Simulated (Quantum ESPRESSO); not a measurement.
**MgO (Periclase) under biaxial strain, [111] free**

How do the gap, the valleys and the masses of MgO (Periclase) change in a film strained to its substrate, grown along [111]? The cell was relaxed beforehand at this level; its volume lies 2.5 % over that of the starting entry.

Method: DFT PBE, scalar-relativistic, plane waves, PseudoDojo norm-conserving pseudopotentials, table sr-pbe-0.4.1-standard, in Quantum ESPRESSO 7.5.

The database entry behind the starting cell differs from later determinations by our own check (about 0.1 % long), so it need not match the best structure at ambient conditions.

**1. Starting point**

The structure is cubic, space group Fm-3m (No. 225). Conventional cell: a = 4.252 Å, b = 4.252 Å, c = 4.252 Å, α = 90.00°, β = 90.00°, γ = 90.00°. Nearest to Mg lie 6 O at 2.13 Å. Nearest to O lie 6 Mg at 2.13 Å. Farther neighbours and most contacts between anions are not listed.

**2. Ground state**

The ground state of the cell from which the strained cells are made.

scf.in reads:

```
&control
   calculation = 'scf'
   prefix = 'x'
   outdir = './tmp'
   pseudo_dir = './pseudo'
   tprnfor = .true.
   tstress = .true.
/
&system
   ibrav = 0
   nat = 2
   ntyp = 2
   ecutwfc = 84.0
   occupations = 'fixed'
   nbnd = 10
/
&electrons
   conv_thr = 1.0d-12
   mixing_beta = 0.7
   electron_maxstep = 100
/
ATOMIC_SPECIES
 Mg     24.3050  Mg.upf
 O      15.9990  O.upf
CELL_PARAMETERS angstrom
     0.000000000    2.125946751    2.125946751
     2.125946751    0.000000000    2.125946751
     2.125946751    2.125946751    0.000000000
ATOMIC_POSITIONS crystal
 Mg     0.000000000   0.000000000   0.000000000
 O      0.500000000   0.500000000   0.500000000
K_POINTS automatic
 8 8 8 0 0 0
```

Command:

```bash
OMP_NUM_THREADS=1 mpirun -n 4 pw.x -nk 4 -in scf.in > scf.out
```

The program printed:

```text
Program PWSCF v.7.5

     This program is part of the open-source Quantum ESPRESSO suite
     for quantum simulation of materials; please cite
         "P. Giannozzi et al., J. Phys.:Condens. Matter 21 395502 (2009);
         "P. Giannozzi et al., J. Phys.:Condens. Matter 29 465901 (2017);
         "P. Giannozzi et al., J. Chem. Phys. 152 154105 (2020);
     in publications or presentations arising from this work. More details at

     Message from routine setup:
[...]
Total force =     0.000000     Total SCF correction =     0.000000

     Computing stress (Cartesian axis) and pressure

          total   stress  (Ry/bohr**3)                   (kbar)     P=        0.57
   0.00000389   0.00000000  -0.00000000            0.57        0.00       -0.00
   0.00000000   0.00000389  -0.00000000            0.00        0.57       -0.00
  -0.00000000  -0.00000000   0.00000389           -0.00       -0.00        0.57

     Writing all to output data dir ./tmp/x.save/ :
     XML data file, charge density, pseudopotentials, collected wavefunctions

   JOB DONE.
[key lines of the parts left out:]
!    total energy              =    -152.10260703 Ry
convergence has been achieved in  14 iterations
```

Elapsed: 3.6 s, on 4 MPI ranks of Intel Xeon Platinum 8488C (Sapphire Rapids), shared host; peak memory 0.08 GiB.

This step gave:

```yaml
free_energy: -2069.4614 eV
energy_per_atom: -1034.7307 eV
volume_per_atom: 9.609 Å³
pressure: 0.05700 GPa
gap_on_the_ground_state_mesh: 4.496 eV
```

At this level the gap is 4.50 eV on the k-mesh of the self-consistent run, which can miss the band edges.

**3. Cell, strain +0 %**

The unstrained member of the series.

scf.in reads:

```
&control
   calculation = 'scf'
   prefix = 'x'
   outdir = './tmp'
   pseudo_dir = './pseudo'
   tprnfor = .true.
   tstress = .true.
/
&system
   ibrav = 0
   nat = 2
   ntyp = 2
   ecutwfc = 84.0
   occupations = 'smearing'
   smearing = 'gaussian'
   degauss = 0.001
/
&electrons
   conv_thr = 1.0d-10
   mixing_beta = 0.7
   electron_maxstep = 100
/
ATOMIC_SPECIES
 Mg     24.3050  Mg.upf
 O      15.9990  O.upf
CELL_PARAMETERS angstrom
     0.000239833    2.126186584    2.126186584
     2.126186584    0.000239833    2.126186584
     2.126186584    2.126186584    0.000239833
ATOMIC_POSITIONS crystal
 Mg     0.000000000   0.000000000   0.000000000
 O      0.500000000   0.500000000   0.500000000
K_POINTS automatic
 8 8 8 0 0 0
```

The program printed:

```text
[banner, memory and clock lines left out]
Program PWSCF v.7.5

     Message from routine setup:
     using ibrav=0 with symmetry is DISCOURAGED, use correct ibrav instead

     G-vector sticks info

     bravais-lattice index     =            0
     lattice parameter (alat)  =       5.6822  a.u.
     unit-cell volume          =     129.7052 (a.u.)^3
     number of atoms/cell      =            2
     number of atomic types    =            2
[...]
Total force =     0.000000     Total SCF correction =     0.000000

     Computing stress (Cartesian axis) and pressure

          total   stress  (Ry/bohr**3)                   (kbar)     P=        0.32
   0.00000220  -0.00000109  -0.00000109            0.32       -0.16       -0.16
  -0.00000109   0.00000220  -0.00000109           -0.16        0.32       -0.16
  -0.00000109  -0.00000109   0.00000220           -0.16       -0.16        0.32

     XML data file, charge density, pseudopotentials, collected wavefunctions
[key lines of the parts left out:]
!    total energy              =    -152.10260720 Ry
the Fermi energy is     9.2875 ev
convergence has been achieved in   9 iterations
```

Elapsed: 5 s, on 4 MPI ranks; peak memory 0.08 GiB; 19 s of CPU time.

The pressure is 0.03 GPa.

The run ends at a pressure of 0.03 GPa.

**4. Band edges, strain +0 %**

Central differences along 13 directions give the curvature at each extremum. Two step lengths are used, which the caption names.

bands.in reads:

```
&control
  verbosity = 'high'
   calculation = 'bands'
   prefix = 'x'
   outdir = './tmp'
   pseudo_dir = './pseudo'
/
&system
  nbnd = 16
   ibrav = 0
   nat = 2
   ntyp = 2
   ecutwfc = 84.0
   occupations = 'smearing'
   smearing = 'gaussian'
   degauss = 0.001
/
&electrons
  diago_full_acc = .true.
  diago_thr_init = 1.0d-9
   conv_thr = 1.0d-10
   mixing_beta = 0.7
   electron_maxstep = 100
/
ATOMIC_SPECIES
 Mg     24.3050  Mg.upf
 O      15.9990  O.upf
CELL_PARAMETERS angstrom
     0.000239833    2.126186584    2.126186584
     2.126186584    0.000239833    2.126186584
     2.126186584    2.126186584    0.000239833
ATOMIC_POSITIONS crystal
 Mg     0.000000000   0.000000000   0.000000000
 O      0.500000000   0.500000000   0.500000000
K_POINTS crystal
 106
   0.000000000  0.000000000  0.000000000 1
   0.000000305  0.002707145  0.002707145 1
   0.002707145  0.000000305  0.002707145 1
   0.002707145  0.002707145  0.000000305 1
   0.001914456  0.001914456  0.003828481 1
  -0.001914025  0.001914025  0.000000000 1
   0.001914456  0.003828481  0.001914456 1
  -0.001914025  0.000000000  0.001914025 1
      [... 98 more points cut here ...]
```

Command:

```bash
OMP_NUM_THREADS=1 mpirun -n 4 pw.x -nk 4 -in bands.in > bands.out
```

The program printed:

```text
[banner, memory and clock lines left out]
Program PWSCF v.7.5

     Atomic positions and unit cell read from directory:
     ./tmp/x.save/

     Message from routine setup:
     using ibrav=0 with symmetry is DISCOURAGED, use correct ibrav instead

     G-vector sticks info

     bravais-lattice index     =            0
     lattice parameter (alat)  =       5.6822  a.u.
     unit-cell volume          =     129.7052 (a.u.)^3
     number of atoms/cell      =            2
     number of atomic types    =            2
     number of electrons       =        16.00
[...]
k = 0.0038-0.0000-0.0000 (  1687 PWs)   bands (ev):

   -64.7464 -31.4977 -31.4976 -31.4976  -9.3386   7.7089   7.7101   7.7104
[...]
k =-0.0000 0.0038-0.0000 (  1687 PWs)   bands (ev):

[...]
k =-0.0000-0.0000 0.0038 (  1687 PWs)   bands (ev):

[...]
[... levels at further points cut ...]
          k = 0.0083-0.0083-0.0083 (  1687 PWs)   bands (ev):

   -64.7464 -31.4977 -31.4977 -31.4976  -9.3373   7.7002   7.7085   7.7096
    12.2145  23.4743  23.5013  23.5056  27.2370  29.1598  29.1598  31.4672

     XML data file, pseudopotentials, collected wavefunctions
```

The job ended after 5.3 s (4 MPI ranks; peak memory 0.08 GiB).

Principal masses from central differences at 0.008 and 0.03 1/Å; none where several bands meet, where no mass tensor could be fitted or where the gap at the point is too small for a parabola; 0.04 and 0.08 1/Å away from Γ, extrapolated to zero step, since the plane-wave count jumps with k. Band extrema:

```
      band  point  k1  k2  k3  valleys in the zone  degeneracy  E - E_VBM (eV)  direct gap there (eV)  m1 (m_e)  m2 (m_e)  m3 (m_e)  DOS mass of one valley (m_e)  conductivity mass (m_e)  non-parabolicity (1/eV)
conduction      Γ   0   0   0                    1           1           4.494                  4.494      0.34      0.34      0.34                          0.34                     0.34                        -
   valence      Γ   0   0   0                    1           3               0                  4.494         -         -         -                             -                        -                        -
```

The gap is 4.494 eV.

**5. Cell, strain -0.5 %**

The strain in the plane is imposed. The free axis is adjusted in a few runs until its stress vanishes, with the ions relaxed where symmetry leaves them free; the last run is shown.

scf.in: that of step 3 with these lines changed.

```diff
@@ -26,5 +26,5 @@
 CELL_PARAMETERS angstrom
-     0.000239833    2.126186584    2.126186584
-     2.126186584    0.000239833    2.126186584
-     2.126186584    2.126186584    0.000239833
+     0.009575397    2.124892414    2.124892414
+     2.124892414    0.009575397    2.124892414
+     2.124892414    2.124892414    0.009575397
 ATOMIC_POSITIONS crystal
```

Command:

```bash
OMP_NUM_THREADS=1 mpirun -n 4 pw.x -nk 4 -in scf.in > scf.out
```

The program printed:

```text
[banner, memory and clock lines left out]
Program PWSCF v.7.5

     Message from routine setup:
     using ibrav=0 with symmetry is DISCOURAGED, use correct ibrav instead

     G-vector sticks info

     bravais-lattice index     =            0
     lattice parameter (alat)  =       5.6788  a.u.
     unit-cell volume          =     128.6151 (a.u.)^3
     number of atoms/cell      =            2
     number of atomic types    =            2
[...]
Total force =     0.000000     Total SCF correction =     0.000000

     Computing stress (Cartesian axis) and pressure

          total   stress  (Ry/bohr**3)                   (kbar)     P=       13.16
   0.00008945  -0.00004431  -0.00004431           13.16       -6.52       -6.52
  -0.00004431   0.00008945  -0.00004431           -6.52       13.16       -6.52
  -0.00004431  -0.00004431   0.00008945           -6.52       -6.52       13.16

     XML data file, charge density, pseudopotentials, collected wavefunctions
[key lines of the parts left out:]
!    total energy              =    -152.10251424 Ry
the Fermi energy is     9.4631 ev
convergence has been achieved in   9 iterations
```

Wall time 4.8 s (4 MPI ranks); peak memory 0.12 GiB.

With a free strain of +0.18 %, built into this cell, the stress on the free axis is gone.

**6. Band edges, strain -0.5 %**

bands.in reads:

```
&control
  verbosity = 'high'
   calculation = 'bands'
   prefix = 'x'
   outdir = './tmp'
   pseudo_dir = './pseudo'
/
&system
  nbnd = 16
   ibrav = 0
   nat = 2
   ntyp = 2
   ecutwfc = 84.0
   occupations = 'smearing'
   smearing = 'gaussian'
   degauss = 0.001
/
&electrons
  diago_full_acc = .true.
  diago_thr_init = 1.0d-9
   conv_thr = 1.0d-10
   mixing_beta = 0.7
   electron_maxstep = 100
/
ATOMIC_SPECIES
 Mg     24.3050  Mg.upf
 O      15.9990  O.upf
CELL_PARAMETERS angstrom
     0.009575397    2.124892414    2.124892414
     2.124892414    0.009575397    2.124892414
     2.124892414    2.124892414    0.009575397
ATOMIC_POSITIONS crystal
 Mg     0.000000000   0.000000000   0.000000000
 O      0.500000000   0.500000000   0.500000000
K_POINTS crystal
 106
   0.000000000  0.000000000  0.000000000 1
   0.000012192  0.002705497  0.002705497 1
   0.002705497  0.000012192  0.002705497 1
   0.002705497  0.002705497  0.000012192 1
   0.001921696  0.001921696  0.003826151 1
  -0.001904454  0.001904454  0.000000000 1
   0.001921696  0.003826151  0.001921696 1
  -0.001904454  0.000000000  0.001904454 1
      [... 98 more points cut here ...]
```

Command:

```bash
OMP_NUM_THREADS=1 mpirun -n 4 pw.x -nk 4 -in bands.in > bands.out
```

The program printed:

```text
[banner, memory and clock lines left out]
Program PWSCF v.7.5

     Atomic positions and unit cell read from directory:
     ./tmp/x.save/

     Message from routine setup:
     using ibrav=0 with symmetry is DISCOURAGED, use correct ibrav instead

     G-vector sticks info

     bravais-lattice index     =            0
     lattice parameter (alat)  =       5.6788  a.u.
     unit-cell volume          =     128.6151 (a.u.)^3
     number of atoms/cell      =            2
     number of atomic types    =            2
     number of electrons       =        16.00
[...]
k = 0.0038 0.0000 0.0000 (  1684 PWs)   bands (ev):

   -64.6153 -31.3681 -31.3681 -31.3649  -9.2782   7.7776   7.8278   7.8281
[...]
k = 0.0000 0.0038 0.0000 (  1684 PWs)   bands (ev):

[...]
k = 0.0000 0.0000 0.0038 (  1684 PWs)   bands (ev):

[...]
[... levels at further points cut ...]
          k = 0.0083-0.0083-0.0083 (  1676 PWs)   bands (ev):

   -64.6153 -31.3682 -31.3681 -31.3650  -9.2768   7.7758   7.8193   7.8273
    12.3951  23.5222  23.6935  23.7207  27.4074  29.3442  29.3453  31.6879

     XML data file, pseudopotentials, collected wavefunctions
```

The job ended after 5 s (4 MPI ranks; peak memory 0.12 GiB).

Principal masses from central differences at 0.008 and 0.03 1/Å; none where several bands meet, where no mass tensor could be fitted or where the gap at the point is too small for a parabola; 0.04 and 0.08 1/Å away from Γ, extrapolated to zero step, since the plane-wave count jumps with k. Band extrema:

```csv
band,point,k1,k2,k3,valleys in the zone,degeneracy,E - E_VBM (eV),direct gap there (eV),m1 (m_e),m2 (m_e),m3 (m_e),DOS mass of one valley (m_e),conductivity mass (m_e),non-parabolicity (1/eV)
conduction,Γ,0,0,0,1,1,4.557,4.557,0.34,0.343,0.343,0.342,0.342,-
valence,Γ,0,0,0,1,2,0,4.557,-,-,-,-,-,-
```

The gap is 4.557 eV, +63 meV against the first member of the series.

**7. Cell, strain +0.5 %**

scf.in: that of step 5 with these lines changed.

```diff
@@ -26,5 +26,5 @@
 CELL_PARAMETERS angstrom
-     0.009575397    2.124892414    2.124892414
-     2.124892414    0.009575397    2.124892414
-     2.124892414    2.124892414    0.009575397
+    -0.009154637    2.127421848    2.127421848
+     2.127421848   -0.009154637    2.127421848
+     2.127421848    2.127421848   -0.009154637
 ATOMIC_POSITIONS crystal
```

Command:

```bash
OMP_NUM_THREADS=1 mpirun -n 4 pw.x -nk 4 -in scf.in > scf.out
```

The program printed:

```text
[banner, memory and clock lines left out]
Program PWSCF v.7.5

     Message from routine setup:
     using ibrav=0 with symmetry is DISCOURAGED, use correct ibrav instead

     G-vector sticks info

     bravais-lattice index     =            0
     lattice parameter (alat)  =       5.6855  a.u.
     unit-cell volume          =     130.7921 (a.u.)^3
     number of atoms/cell      =            2
     number of atomic types    =            2
[...]
Total force =     0.000000     Total SCF correction =     0.000000

     Computing stress (Cartesian axis) and pressure

          total   stress  (Ry/bohr**3)                   (kbar)     P=      -11.93
  -0.00008111   0.00004063   0.00004063          -11.93        5.98        5.98
   0.00004063  -0.00008111   0.00004063            5.98      -11.93        5.98
   0.00004063   0.00004063  -0.00008111            5.98        5.98      -11.93

     XML data file, charge density, pseudopotentials, collected wavefunctions
[key lines of the parts left out:]
!    total energy              =    -152.10253440 Ry
the Fermi energy is     9.0470 ev
convergence has been achieved in   9 iterations
```

Wall time 4.9 s (4 MPI ranks); peak memory 0.14 GiB.

With a free strain of -0.15 %, built into this cell, the stress on the free axis is gone.

**8. Band edges, strain +0.5 %**

bands.in reads:

```
&control
  verbosity = 'high'
   calculation = 'bands'
   prefix = 'x'
   outdir = './tmp'
   pseudo_dir = './pseudo'
/
&system
  nbnd = 16
   ibrav = 0
   nat = 2
   ntyp = 2
   ecutwfc = 84.0
   occupations = 'smearing'
   smearing = 'gaussian'
   degauss = 0.001
/
&electrons
  diago_full_acc = .true.
  diago_thr_init = 1.0d-9
   conv_thr = 1.0d-10
   mixing_beta = 0.7
   electron_maxstep = 100
/
ATOMIC_SPECIES
 Mg     24.3050  Mg.upf
 O      15.9990  O.upf
CELL_PARAMETERS angstrom
    -0.009154637    2.127421848    2.127421848
     2.127421848   -0.009154637    2.127421848
     2.127421848    2.127421848   -0.009154637
ATOMIC_POSITIONS crystal
 Mg     0.000000000   0.000000000   0.000000000
 O      0.500000000   0.500000000   0.500000000
K_POINTS crystal
 106
   0.000000000  0.000000000  0.000000000 1
  -0.000011656  0.002708718  0.002708718 1
   0.002708718 -0.000011656  0.002708718 1
   0.002708718  0.002708718 -0.000011656 1
   0.001907111  0.001907111  0.003830705 1
  -0.001923595  0.001923595  0.000000000 1
   0.001907111  0.003830705  0.001907111 1
  -0.001923595  0.000000000  0.001923595 1
      [... 98 more points cut here ...]
```

Command:

```bash
OMP_NUM_THREADS=1 mpirun -n 4 pw.x -nk 4 -in bands.in > bands.out
```

The program printed:

```text
[banner, memory and clock lines left out]
Program PWSCF v.7.5

     Atomic positions and unit cell read from directory:
     ./tmp/x.save/

     Message from routine setup:
     using ibrav=0 with symmetry is DISCOURAGED, use correct ibrav instead

     G-vector sticks info

     bravais-lattice index     =            0
     lattice parameter (alat)  =       5.6855  a.u.
     unit-cell volume          =     130.7921 (a.u.)^3
     number of atoms/cell      =            2
     number of atomic types    =            2
     number of electrons       =        16.00
[...]
k = 0.0038 0.0000 0.0000 (  1687 PWs)   bands (ev):

   -64.8759 -31.6285 -31.6255 -31.6255  -9.3977   7.5953   7.5956   7.6419
[...]
k = 0.0000 0.0038 0.0000 (  1687 PWs)   bands (ev):

[...]
k = 0.0000 0.0000 0.0038 (  1687 PWs)   bands (ev):

[...]
[... levels at further points cut ...]
          k = 0.0083-0.0083-0.0083 (  1694 PWs)   bands (ev):

   -64.8759 -31.6286 -31.6256 -31.6255  -9.3963   7.5863   7.5948   7.6404
    12.0365  23.2665  23.2938  23.4770  27.0670  28.9788  28.9800  31.1761

     XML data file, pseudopotentials, collected wavefunctions
```

Elapsed: 5.2 s, on 4 MPI ranks; peak memory 0.14 GiB; 20 s of CPU time.

Principal masses from central differences at 0.008 and 0.03 1/Å; none where several bands meet, where no mass tensor could be fitted or where the gap at the point is too small for a parabola; 0.04 and 0.08 1/Å away from Γ, extrapolated to zero step, since the plane-wave count jumps with k. Band extrema:

```csv
band,point,k1,k2,k3,valleys in the zone,degeneracy,E - E_VBM (eV),direct gap there (eV),m1 (m_e),m2 (m_e),m3 (m_e),DOS mass of one valley (m_e),conductivity mass (m_e),non-parabolicity (1/eV)
conduction,Γ,0,0,0,1,1,4.384,4.384,0.336,0.336,0.339,0.337,0.337,-
valence,Γ,0,0,0,1,1,0,4.384,0.337,4.32,4.32,1.85,0.874,-
```

The gap is 4.384 eV, -110 meV against the first member of the series.

**9. Cell, strain -1 %**

scf.in: that of step 7 with these lines changed.

```diff
@@ -26,5 +26,5 @@
 CELL_PARAMETERS angstrom
-    -0.009154637    2.127421848    2.127421848
-     2.127421848   -0.009154637    2.127421848
-     2.127421848    2.127421848   -0.009154637
+     0.019045604    2.123732887    2.123732887
+     2.123732887    0.019045604    2.123732887
+     2.123732887    2.123732887    0.019045604
 ATOMIC_POSITIONS crystal
```

Command:

```bash
OMP_NUM_THREADS=1 mpirun -n 4 pw.x -nk 4 -in scf.in > scf.out
```

The program printed:

```text
[banner, memory and clock lines left out]
Program PWSCF v.7.5

     Message from routine setup:
     using ibrav=0 with symmetry is DISCOURAGED, use correct ibrav instead

     G-vector sticks info

     bravais-lattice index     =            0
     lattice parameter (alat)  =       5.6757  a.u.
     unit-cell volume          =     127.5395 (a.u.)^3
     number of atoms/cell      =            2
     number of atomic types    =            2
[...]
Total force =     0.000000     Total SCF correction =     0.000000

     Computing stress (Cartesian axis) and pressure

          total   stress  (Ry/bohr**3)                   (kbar)     P=       26.39
   0.00017938  -0.00009003  -0.00009003           26.39      -13.24      -13.24
  -0.00009003   0.00017938  -0.00009003          -13.24       26.39      -13.24
  -0.00009003  -0.00009003   0.00017938          -13.24      -13.24       26.39

     XML data file, charge density, pseudopotentials, collected wavefunctions
[key lines of the parts left out:]
!    total energy              =    -152.10225012 Ry
the Fermi energy is     9.6364 ev
convergence has been achieved in   9 iterations
```

Run time: 4.8 s. Hardware: 4 MPI ranks; peak memory 0.14 GiB; 18 s of CPU time.

With a free strain of +0.34 %, built into this cell, the stress on the free axis is gone.

(Continued in part 2 of 3.)

[Launcher and loader lines and one remark on files are left out of these logs.]

[Logs are printed without paths, hosts, clocks, repeated set-up lines and the standing remarks that a program may print on its own settings, such as how far it seeks lower states.]

[Hosts, paths, dates, database ids (printed as entryN), source tags and the programs' standing remarks are cut or masked in the printed files.]
